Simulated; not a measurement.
# The vacancy V_Ga in GaN (P6_3mc) at charge −3, part 2 of 2

Aim: the structure, spin and electronic states of V_Ga in GaN (P6_3mc) with charge −3. The model is a cell of 72 host atoms with 1 Ga taken out.

Plane-wave PAW DFT, r2SCAN and PBEsol; relaxation and single points of a defect supercell at fixed charge in a uniform background.

So far: The starting structure; Geometry, r2SCAN.

### Step 3. Single point

Level of this step: plane-wave PAW DFT, r2SCAN; single point of a charged defect supercell on the structure relaxed with r2SCAN; PAW set soft_1.

Defect states can disperse in a cell of this size, so the energy is taken again at a 2×2×2 shifted mesh, on the relaxed structure. This run also reports how far each state near the gap is spread.

The sampling is now a 2×2×2 shifted mesh.

File qm3.point/input.yaml:

```yaml
crystal:
  checkpoint: "../qm3.relax.run"
  host: checkpoint
total_charge: -3
basis:
  ecutwfc: 500
  xc_grid: 2
hamiltonian:
  xc: r2scan
  pseudopotentials: { kind: paw, paw: { folder: soft_1 } }
kpoints:
  mp_grid: { grid: [2, 2, 2], shift: [0.5, 0.5, 0.5] }
scf:
  occupations: { method: fermi_dirac, width: 0.01 }
  max_iter: 100
output:
  forces: true
  eigenvalues: true
  charged_corrections:
    epsilon: [5.83, 5.83, 6.02]
    static_epsilon: [10.1, 10.1, 11.19]
    defect_position: [0.444444, 0.555556, 0.499553]
  eigenstates: { localisation: true }
  populations: true
checkpoint:
  read: "../qm3.relax.run"
  write: "../qm3.point.run"
  compress: false
  write_wavefunctions: false
  write_every: 100000
```

Command:

```console
$ dft run input.yaml --threads 8 --pin off --max-ram 15073MiB --backend cpu --events-out ev --progress --plain --runs-dir out
```

Numbers of over 12 decimals in the logs are rounded to 6 here.

Log:

```text
[...]
crystal.checkpoint: the structure is that of <dir>, a `relax` run, at its step 6: its result, under r2scan at a charge of -3 e; 71 atoms read, 0 with a starting moment; crystal.structure_sha256 for this input is
[...]
Crystal: 71 atoms, lattice volume = 818.845 Å³
Basis set: ecut = 500 eV, 20899 PW (Γ), exchange–correlation on 144×144×160 points (8 copies of the dense FFT grid, shifted against one another)
Bands: 390, of which v1, the nominal top of the filled ones, is band 319 counted from 1 (318 counted from 0)
Symmetry: 1 space group operations
[...]
k-points: 4 of 8 (time reversal used)
[...]
SCF iter   7: F=-146522.441315 eV  HF=-146522.441315 eV  |F-HF|=3.74e-8  |Δ(HF+E_count)|=   4.53e-8  Δρ=2.94e-6  dr2=6.15e-8  dr2_τ=6.41e-9  ethr=1.57e-11  ⟨swp⟩=5.0  Hψ=5752  notcnv=0
SCF 1 converged in 7 iterations: F = -146522.441315 eV  dr2 = 6.15e-8
[...]
SCF converged after 7 iterations
Free energy (F): -146522.441315 eV
[...]
Internal energy: -146522.441315 eV  (E = F + TS)
E sigma→0 (E₀):  -146522.441315 eV
Fermi energy:    11.307196 eV
[...]
--- Forces (eV/Å), atoms counted from 1 ---
  atom   1  Ga    -0.01384928     0.00168037    -0.00432012
  atom   2  Ga     0.00001324    -0.01623067    -0.00690818
  [... 6 atoms left out ...]
  atom   9  Ga    -0.01905870    -0.01497362    -0.00489835
  atom  10  Ga    -0.00918937    -0.00540134     0.00258109
  atom  11  N     -0.02105946    -0.05282773    -0.01338768
  [... 1 atom left out ...]
  atom  13  Ga    -0.01457238    -0.00233283     0.00389105
  [... 20 atoms left out ...]
  atom  34  N      0.08339132    -0.04545507    -0.01272460
  [... 4 atoms left out ...]
  atom  39  N     -0.02326156     0.02066269     0.09023713
  atom  40  Ga    -0.00142167     0.01707252    -0.00456674
  [... 1 atom left out ...]
  atom  42  N      0.03163476     0.04041262    -0.01227000
  [... 1 atom left out ...]
  atom  44  Ga    -0.00536625     0.00920722     0.00012907
  [... 27 atoms left out ...]
  max |Σ_I F_I| component: 1.52e-3 eV/Å
[...]
F Makov-Payne    = n/a  (the rows are of the electrons' constant alone; dft place-levels tells what screens the charge)
[...]
--- Band table (eV) ---
[...]
[... further k-points left out ...]
--- Löwdin populations: 71 sites ---
  site symbol       q [e]
     0     Ga     12.1828
     1     Ga     12.1800
  [... 6 atoms left out ...]
     8     Ga     12.1824
     9     Ga     12.1798
    10      N      5.8705
  [... 1 atom left out ...]
    12     Ga     12.1767
  [... 20 atoms left out ...]
    33      N      5.8692
  [... 4 atoms left out ...]
    38      N      5.8698
    39     Ga     12.1823
  [... 1 atom left out ...]
    41      N      5.8707
  [... 1 atom left out ...]
    43     Ga     12.1767
  [... 27 atoms left out ...]
  spilling = 0.001944 (of n_electrons = 638.000000)
```

The job ended after 88 s (8 threads of Arm Neoverse V2, shared host; peak memory 7.2 GiB).

Under r2SCAN at a 2×2×2 shifted mesh the largest force component on this structure is 0.09 eV/Å.

States next to the filling edge at the first k-point, on the run's own zero (eigenstates.tsv). The participation number counts the atoms that a state is spread over, of 71; bands count from 0.

```tsv
spin	band	energy (eV)	occupation	participation	largest share on	share
both	313	8.724	2.00	39.2	N11	0.07
both	314	8.815	2.00	34.2	N42	0.07
both	315	9.133	2.00	9.8	N34	0.18
both	316	9.625	2.00	7.1	N11	0.25
both	317	9.928	2.00	5.8	N39	0.34
both	318	10.159	2.00	5.2	N34	0.36
both	319	13.005	0.00	65.9	N54	0.02
both	320	13.731	0.00	57.4	N62	0.03
both	321	13.877	0.00	58.6	N35	0.03
both	322	14.033	0.00	62.0	Ga48	0.03
both	323	14.062	0.00	60.9	Ga22	0.03
```

Under r2SCAN at the first k-point of a 2×2×2 shifted mesh, the highest filled state is spread over 5 of 71 atoms, and the lowest empty one, 2.85 eV above it, is spread over 66 of 71 atoms.

Valence electrons by atom (Löwdin), nearest atoms first, with the excess over far atoms of the same element, which can also hold differences between inequivalent host sites (the log counts sites from 0):

```tsv
atom	distance from the centre (Å)	electrons	excess
N11	2.08	5.870	0.027
N34	2.08	5.869	0.025
N42	2.08	5.871	0.027
N39	2.13	5.870	0.026
Ga9	3.11	12.182	0.002
Ga40	3.12	12.182	0.002
Ga13	3.12	12.177	-0.004
Ga44	3.12	12.177	-0.004
```

### Step 4. Single point on the relaxed structure, PBEsol

PBEsol on the same structure is run to see how far the result rests on the functional, though not on the errors that semilocal functionals share.

File qm3.pbesol/input.yaml:

```yaml
crystal:
  checkpoint: "../qm3.relax.run"
  host: checkpoint
total_charge: -3
basis:
  ecutwfc: 420
  xc_grid: 2
hamiltonian:
  xc: pbesol
  pseudopotentials: { kind: paw, paw: { folder: soft_1 }, xc_functional: pbe }
kpoints:
  mp_grid: { grid: [2, 2, 2], shift: [0.5, 0.5, 0.5] }
scf:
  occupations: { method: fermi_dirac, width: 0.01 }
  max_iter: 100
output:
  forces: true
  eigenvalues: true
  charged_corrections:
    epsilon: [5.83, 5.83, 6.02]
    static_epsilon: [10.1, 10.1, 11.19]
    defect_position: [0.444444, 0.555556, 0.499553]
checkpoint:
  write: "../qm3.pbesol.run"
  compress: false
  write_wavefunctions: false
  write_every: 100000
```

Log:

```text
[...]
Crystal: 71 atoms, lattice volume = 818.845 Å³
Basis set: ecut = 420 eV, 15995 PW (Γ), exchange–correlation on 128×128×144 points (8 copies of the dense FFT grid, shifted against one another)
Bands: 390, of which v1, the nominal top of the filled ones, is band 319 counted from 1 (318 counted from 0)
Symmetry: 1 space group operations
[...]
k-points: 4 of 8 (time reversal used)
[...]
SCF iter   1: F=—  HF=-144659.788392 eV  |F-HF|=—  |Δ(HF+E_count)|=         —  Δρ=9.33e-2  dr2=7.20e1  ethr=3.10e-3  ⟨swp⟩=5.2  Hψ=4968  notcnv=0  defer=34
[...]
SCF iter   5: F=—  HF=-144642.227834 eV  |F-HF|=—  |Δ(HF+E_count)|=   9.68e-2  Δρ=2.02e-3  dr2=2.57e-2  ethr=2.28e-5  ⟨swp⟩=2.0  Hψ=2986  notcnv=0  defer=184
[...]
Internal energy: -144642.246073 eV  (E = F + TS)
E sigma→0 (E₀):  -144642.246073 eV
Fermi energy:    11.203517 eV
[...]
--- Forces (eV/Å), atoms counted from 1 ---
  atom   1  Ga    -0.01288156    -0.00775053    -0.01043355
  atom   2  Ga    -0.01178349    -0.05825650     0.00165978
  [... 6 atoms left out ...]
  atom   9  Ga    -0.04434913    -0.03014270    -0.04942113
  atom  10  Ga    -0.05177012     0.00769520     0.01114840
  atom  11  N      0.06086804    -0.00366770     0.01649620
  [... 1 atom left out ...]
  atom  13  Ga    -0.05163606    -0.02464897     0.04024823
  [... 20 atoms left out ...]
  atom  34  N     -0.00375919     0.00466581     0.01861571
  [... 4 atoms left out ...]
  atom  39  N     -0.02251747     0.02003222    -0.00382865
  atom  40  Ga    -0.00088997     0.04673020    -0.04909083
  [... 1 atom left out ...]
  atom  42  N      0.03054973    -0.05428283     0.01754394
  [... 1 atom left out ...]
  atom  44  Ga    -0.00465739     0.05242966     0.03668784
  [... 27 atoms left out ...]
  max |Σ_I F_I| component: 4.64e-5 eV/Å
[...]
--- Band table (eV) ---
[...]
[... further k-points left out ...]
[key lines of the parts left out:]
SCF converged after 11 iterations
Free energy (F): -144642.246073 eV
```

It took 63 s on 8 threads; peak memory 5.5 GiB.

Under PBEsol at a 2×2×2 shifted mesh the largest force component on this structure is 0.06 eV/Å. Filled and empty levels lie 1.74 eV apart.

From the caveats of place-levels on the r2SCAN run of this state at a 2×2×2 shifted mesh, each cut to its opening words:

- charge −3: it parts from the run at its places by a charge that spreads by about 1.8 Å along one vector (1.4 Å or more is wide), by its potential at epsilon [5.83, 5.83, [...]
- charge −3: its alignment with the host at atomic sites is doubtful: the mean over the far sites moves by +0.1211 eV from their farther parts to their nearer, more than [...]

### Step 5. What came out

```yaml
charge: −3
total_moment: none, the run has no spin polarisation
energy_gained_in_the_first_finished_relaxation_of_this_state_as_set_up: 3.88 eV, from the randomly displaced start
largest_displacement_from_the_ideal_sites_r2scan: 0.17 Å
atoms_nearest_to_the_centre_r2scan: N 2.08, N 2.08, N 2.08, N 2.13, Ga 3.11, Ga 3.12, Ga 3.12, Ga 3.12, Ga 3.12, Ga 3.12, Ga 3.12, Ga 3.13, Ga 3.13, Ga 3.13 Å
highest_filled_state_at_the_first_k_point: spread over 5 of 71 atoms
lowest_empty_state_at_the_first_k_point: 2.85 eV above it, spread over 66 of 71 atoms
```

In words: At charge −3 the cell relaxes by 3.88 eV from its start (a figure that depends in part on that start) in its first finished relaxation; after the last one (r2SCAN) atoms stand up to 0.17 Å from the ideal sites; at the first k-point the highest filled state is spread over 5 of 71 atoms and the lowest empty one lies 2.85 eV above it. place-levels (r2SCAN) holds charge −3 at 0 μB, and puts (−2/−3) at 1.96 eV above the valence top, with a gap of 2.35 eV. The energy fell by 3.877 eV from the randomly displaced start; against the sites as typed, N39 ends farthest off, by 0.17 Å, once the mean shift is taken out. Against a neutral run at the same places, place-levels reads the difference in charge as wide (1.77 Å where it is widest against the cell, wide from 1.43 Å); the carrier so read can be that of either run. Keep in mind: r2SCAN makes the gap too small and tends to spread out bound carriers.

[Logs are printed without paths, hosts, clocks, repeated set-up lines and the standing remarks that a program may print on its own settings, such as how far it seeks lower states.]

[Hosts, paths, dates, database ids (printed as entryN), source tags and the programs' standing remarks are cut or masked in the printed files.]

[A defect's name tells the site on which it was built; relaxed atoms can leave that site.]

[For some hosts the program warned that the k-mesh of the response run may be too coarse for force constants and the static dielectric constant; such warnings are not shown here.]
